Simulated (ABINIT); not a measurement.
**AlP (F-43m): G0W0 with ABINIT, start to end**

Aim: the G0W0 gap of AlP (F-43m) on LDA, step by step.

Main program and level: ABINIT 10.8.3; LDA and many-body steps on it, plane waves.

### Step 1. Starting point

The structure is cubic, space group F-43m (No. 216). Conventional cell: a = 5.473 Å, b = 5.473 Å, c = 5.473 Å, α = 90.00°, β = 90.00°, γ = 90.00°. Nearest to Al lie 4 P at 2.37 Å. Nearest to P lie 4 Al at 2.37 Å. Farther neighbours are not listed.

The cell and positions are those that the Materials Project relaxed with its own functionals (PBE, PBE+U or r2SCAN), kept fixed.

### Step 2. Ground state

This step: ABINIT 10.8.3; DFT, LDA, plane waves, norm-conserving pseudopotentials.

The ground-state density comes first.

run.abi

```
acell 3*1.0 Angstrom
rprim 
  -0.000000000000 2.736483713000 2.736483713000
  2.736483713000 -0.000000000000 2.736483713000
  2.736483713000 2.736483713000 -0.000000000000
ntypat 2
znucl 13 15
natom 2
typat 1 2
xred 
  0.000000000000 0.000000000000 0.000000000000
  0.750000000000 0.750000000000 0.750000000000
pp_dirpath "pseudos"
pseudos "Al.upf, P.upf"
ecut 18
ngkpt 6 6 6
nshiftk 1
shiftk 0 0 0
kptopt 1
chksymbreak 0
nband 9
occopt 1
tolvrs 1e-10
nstep 60
prtwf 0
indata_prefix "in"
outdata_prefix "out"
tmpdata_prefix "tmp"
```

Started as:

```
OMP_NUM_THREADS=1 mpirun -n 4 abinit run.abi > log
```

Numbers of over 12 decimals in the logs are rounded to 6 here.

Log:

```text
.Version 10.8.3 of ABINIT. v10.8.2 released Aug 2026.

 Symmetries : space group F-4 3 m (#216); Bravais cF (face-center cubic)
================================================================================
 Values of the parameters that define the memory need of the present run
     intxc =       0    ionmov =       0      iscf =       7    lmnmax =       6
     lnmax =       6     mgfft =      30  mpssoang =       3    mqgrid =    3001
     natom =       2  nloc_mem =       1    nspden =       1   nspinor =       1
    nsppol =       1      nsym =      24    n1xccc =    2501    ntypat =       2
    occopt =       1   xclevel =       1
-    mband =           9        mffmem =           1         mkmem =           4
       mpw =        1018          nfft =       27000          nkpt =          16
================================================================================
  Rough estimation (10% accuracy) of disk space for files :
================================================================================

--------------------------------------------------------------------------------
------------- Echo of variables that govern the present computation ------------
--------------------------------------------------------------------------------
 -outvars: echo values of preprocessed input variables --------
            acell      1.8897261259E+00  1.8897261259E+00  1.8897261259E+00 Bohr

      chksymbreak           0
             ecut      1.80000000E+01 Hartree
-          fftalg         312

              ixc       -1012
              kpt      0.00000000E+00  0.00000000E+00  0.00000000E+00
                       1.66666667E-01  0.00000000E+00  0.00000000E+00
                       3.33333333E-01  0.00000000E+00  0.00000000E+00
                       5.00000000E-01  0.00000000E+00  0.00000000E+00
                       1.66666667E-01  1.66666667E-01  0.00000000E+00
                       3.33333333E-01  1.66666667E-01  0.00000000E+00
                       5.00000000E-01  1.66666667E-01  0.00000000E+00
                      -3.33333333E-01  1.66666667E-01  0.00000000E+00
                      -1.66666667E-01  1.66666667E-01  0.00000000E+00
   [... 5 further rows ...]
                      -3.33333333E-01  3.33333333E-01  1.66666667E-01
                      -3.33333333E-01  5.00000000E-01  1.66666667E-01
         kptrlatt        6    0    0      0    6    0      0    0    6
          kptrlen      4.38791275E+01
P           mkmem           4
            natom           2
            nband           9
            ngfft          30      30      30
             nkpt          16
            nstep          60
             nsym          24
           ntypat           2
              occ      2.000000  2.000000  2.000000  2.000000  0.000000  0.000000
[...]
prtwf           0
            rprim     -0.0000000000E+00  2.7364837130E+00  2.7364837130E+00
[...]
spgroup         216

           tolvrs      1.00000000E-10

             xred      0.0000000000E+00  0.0000000000E+00  0.0000000000E+00
[...]
znucl       13.00000   15.00000

================================================================================

 chkinp: Checking input parameters for consistency.

================================================================================
== DATASET  1 ==================================================================
-   mpi_nproc: 4, omp_nthreads: 1 (-1 if OMP is not activated)

--- !DatasetInfo
iteration_state: {dtset: 1, }
dimensions: {natom: 2, nkpt: 16, mband: 9, nsppol: 1, nspinor: 1, nspden: 1, mpw: 1018, }
cutoff_energies: {ecut:  18.0, pawecutdg:  -1.0, }
electrons: {nelect:   8.00000000E+00, charge:   0.00000000E+00, occopt:   1.00000000E+00, tsmear:   1.00000000E-02, }

 Real(R)+Recip(G) space primitive vectors, cartesian coordinates (Bohr,Bohr^-1):
 R(1)=  0.0000000  5.1712048  5.1712048  G(1)= -0.0966893  0.0966893  0.0966893
 R(2)=  5.1712048  0.0000000  5.1712048  G(2)=  0.0966893 -0.0966893  0.0966893
 R(3)=  5.1712048  5.1712048  0.0000000  G(3)=  0.0966893  0.0966893 -0.0966893
 Unit cell volume ucvol=  2.7657008E+02 bohr^3
 Angles (23,13,12)=  6.00000000E+01  6.00000000E+01  6.00000000E+01 degrees

 getcut: wavevector=  0.0000  0.0000  0.0000  ngfft=  30  30  30
         ecut(hartree)=     18.000   => boxcut(ratio)=   2.15028

--- Pseudopotential description ------------------------------------------------
- Al Generated using ONCVPSP code by D. R. Hamann
- 13.00000   3.00000  180309                  znucl, zion, pspdat
12 -1012 2 -1 1854                            pspcod,pspxc,lmax,lloc,mmax
     nproj     2     2     2
  pspatm : epsatm=    0.57439143
         --- l  ekb(1:nproj) -->
[...]
pspatm: atomic psp has been read  and splines computed

- P Generated using ONCVPSP code by D. R. Hamann
- 15.00000   5.00000  180309                  znucl, zion, pspdat
12 -1012 2 -1 1298                            pspcod,pspxc,lmax,lloc,mmax
     nproj     2     2     2
  pspatm : epsatm=    7.03163270
         --- l  ekb(1:nproj) -->
[...]
2   -3.024864   -0.802189
 pspatm: atomic psp has been read  and splines computed

   6.08481930E+01                                ecore*ucvol(ha*bohr**3)
--------------------------------------------------------------------------------

_setup2: Arith. and geom. avg. npw (full set) are    1007.847    1007.817

================================================================================

--- !BeginCycle
iteration_state: {dtset: 1, }
solver: {iscf: 7, nstep: 60, nline: 4, wfoptalg: 0, }
tolerances: {tolvrs: 1.00E-10, }

     iter   Etot(hartree)      deltaE(h)  residm     vres2
 ETOT  1  -9.343761    -9.344E+00 2.859E-02 3.860E+01
 ETOT  2  -9.360909    -1.715E-02 9.911E-04 2.039E+00
 ETOT  3  -9.361593    -6.836E-04 3.335E-04 4.189E-02
 ETOT  4  -9.361600    -6.885E-06 1.103E-03 9.162E-04
 ETOT  5  -9.361600    -9.322E-08 9.697E-05 7.425E-06
 ETOT  6  -9.361600    -5.763E-10 3.860E-04 3.800E-07
 ETOT  7  -9.361600    -3.869E-11 1.529E-04 4.277E-09
 ETOT  8  -9.361600    -9.752E-13 1.984E-04 3.312E-11

 At SCF step    8       vres2   =  3.31E-11 < tolvrs=  1.00E-10 =>converged.

 Cartesian components of stress tensor (hartree/bohr^3)
  sigma(1 1)=  7.34972801E-05  sigma(3 2)=  0.00000000E+00
  sigma(2 2)=  7.34972801E-05  sigma(3 1)=  0.00000000E+00
  sigma(3 3)=  7.34972801E-05  sigma(2 1)=  0.00000000E+00

--- !ResultsGS
iteration_state: {dtset: 1, }
comment   : Summary of ground state results
lattice_vectors:
- [ -0.0000000,   5.1712048,   5.1712048, ]
- [  5.1712048,  -0.0000000,   5.1712048, ]
- [  5.1712048,   5.1712048,  -0.0000000, ]
lattice_lengths: [   7.31319,    7.31319,    7.31319, ]
lattice_angles: [ 60.000,  60.000,  60.000, ] # degrees, (23, 13, 12)
lattice_volume:   2.7657008E+02
convergence: {deltae: -9.752E-13, res2:  3.312E-11, residm:  1.984E-04, diffor: null, }
etotal    :  -9.36159986E+00
entropy   :   0.00000000E+00
fermie    :   1.48008836E-01
cartesian_stress_tensor: # hartree/bohr^3
- [  7.34972801E-05,   0.00000000E+00,   0.00000000E+00, ]
- [  0.00000000E+00,   7.34972801E-05,   0.00000000E+00, ]
- [  0.00000000E+00,   0.00000000E+00,   7.34972801E-05, ]
pressure_GPa:  -2.1624E+00
xred      :
- [  0.0000E+00,   0.0000E+00,   0.0000E+00, Al]
- [  7.5000E-01,   7.5000E-01,   7.5000E-01,  P]
cartesian_forces: # hartree/bohr
- [ -0.00000000E+00,  -0.00000000E+00,  -0.00000000E+00, ]
- [ -0.00000000E+00,  -0.00000000E+00,  -0.00000000E+00, ]
force_length_stats: {min:   0.00000000E+00, max:   0.00000000E+00, mean:   0.00000000E+00, }

 Integrated electronic density in atomic spheres:
 ------------------------------------------------
 Atom  Sphere_radius  Integrated_density
    1        2.00000          0.94135514
    2        2.00000          2.87064761
================================================================================

 ----iterations are completed or convergence reached----

 Mean square residual over all n,k,spin=   22.743E-07; max=  19.841E-05
 reduced coordinates (array xred) for    2 atoms
       0.000000000000      0.000000000000      0.000000000000
       0.750000000000      0.750000000000      0.750000000000
 rms dE/dt=  0.0000E+00; max dE/dt=  0.0000E+00; dE/dt below (all hartree)
    1       0.000000000000      0.000000000000      0.000000000000
    2       0.000000000000      0.000000000000      0.000000000000

 cartesian coordinates (angstrom) at end:
    1      0.000000     0.000000     0.000000
    2      4.104726     4.104726     4.104726

 cartesian forces (hartree/bohr) at end:
    1     -0.000000    -0.000000    -0.000000
    2     -0.000000    -0.000000    -0.000000
 frms,max,avg= 0.0000000E+00 0.0000000E+00   0.000E+00  0.000E+00  0.000E+00 h/b

 cartesian forces (eV/Angstrom) at end:
    1     -0.000000    -0.000000    -0.000000
    2     -0.000000    -0.000000    -0.000000
 frms,max,avg= 0.0000000E+00 0.0000000E+00   0.000E+00  0.000E+00  0.000E+00 e/A
 length scales=  1.889726125908  1.889726125908  1.889726125908 bohr
              =  1.000000000000  1.000000000000  1.000000000000 angstroms
 prteigrs : about to open file out_EIG
 Fermi (or HOMO) energy (hartree) =   0.14801   Average Vxc (hartree)=  -0.33906
 Eigenvalues (hartree) for nkpt=  16  k points:
 kpt#   1, nband=  9, wtk=  0.00463, kpt=  0.0000  0.0000  0.0000 (reduced coord)
  -0.27364    0.14801    0.14801    0.14801    0.25926    0.31210    0.31210    0.31210
   0.47124
 prteigrs : prtvol=0 or 1, do not print more k-points.

--- !EnergyTerms
iteration_state     : {dtset: 1, }
comment             : Components of total free energy in Hartree
kinetic             :  3.39034140928129E+00
hartree             :  9.22128625343265E-01
xc                  : -3.16702049060161E+00
Ewald energy        : -8.69929725170264E+00
psp_core            :  2.20010032409473E-01
local_psp           : -3.52719096566228E+00
non_local_psp       :  1.49942878581539E+00
total_energy        : -9.36159985511711E+00
total_energy_eV     : -2.54742109537911E+02
band_energy         : -1.23324736195207E-01

 Cartesian components of stress tensor (hartree/bohr^3)
  sigma(1 1)=  7.34972801E-05  sigma(3 2)=  0.00000000E+00
  sigma(2 2)=  7.34972801E-05  sigma(3 1)=  0.00000000E+00
  sigma(3 3)=  7.34972801E-05  sigma(2 1)=  0.00000000E+00

-Cartesian components of stress tensor (GPa)         [Pressure= -2.1624E+00 GPa]
- sigma(1 1)=  2.16236464E+00  sigma(3 2)=  0.00000000E+00
- sigma(2 2)=  2.16236464E+00  sigma(3 1)=  0.00000000E+00
- sigma(3 3)=  2.16236464E+00  sigma(2 1)=  0.00000000E+00

== END DATASET(S) ==============================================================
================================================================================

 -outvars: echo values of variables after computation  --------
           etotal     -9.3615998551E+00
            nband           9
             nkpt          16
          spgroup         216
 [... the other variables as echoed above ...]

 Calculation completed.
```

Elapsed: 2.6 s, on 4 MPI ranks of Arm Neoverse V2, shared host; peak memory 0.07 GiB; 10 s of CPU time.

Numbers from this step:

| Item | Value |
| --- | --- |
| total energy | -254.7421 eV |
| gap | 1.463 eV |
| k of the valence top | 0, 0, 0 |
| k of the conduction bottom | 0.5, 0.5, 0 |
| least direct gap | 3.027 eV |
| pressure | -2.162 GPa |

The gap is indirect, with the least direct gap 1.56 eV higher.

The cutoff was set for levels, not for stress, so the pressure can be off by some GPa.

(Continued in part 2 of 3.)

[Paths, hosts, dates, memory and timing lines, banners, echoed tables and standing remarks are left out of the program output.]

[Logs are printed without paths, hosts, clocks, repeated set-up lines and the standing remarks that a program may print on its own settings, such as how far it seeks lower states.]

[Runs of the session that timed out or met a known fault of the program may be left out.]

[Hosts, paths, dates, database ids (printed as entryN), source tags and the programs' standing remarks are cut or masked in the printed files.]

[G0W0 gaps are taken among the corrected bands and points alone; a level outside them can change the order at an edge.]

[Where the unnamed code stands beside ABINIT at settings called matched, ABINIT's density can come from a denser mesh and the files from another edition; pairs whose starting gaps differed by over 0.03 eV were left out, so agreement reads better than it is.]
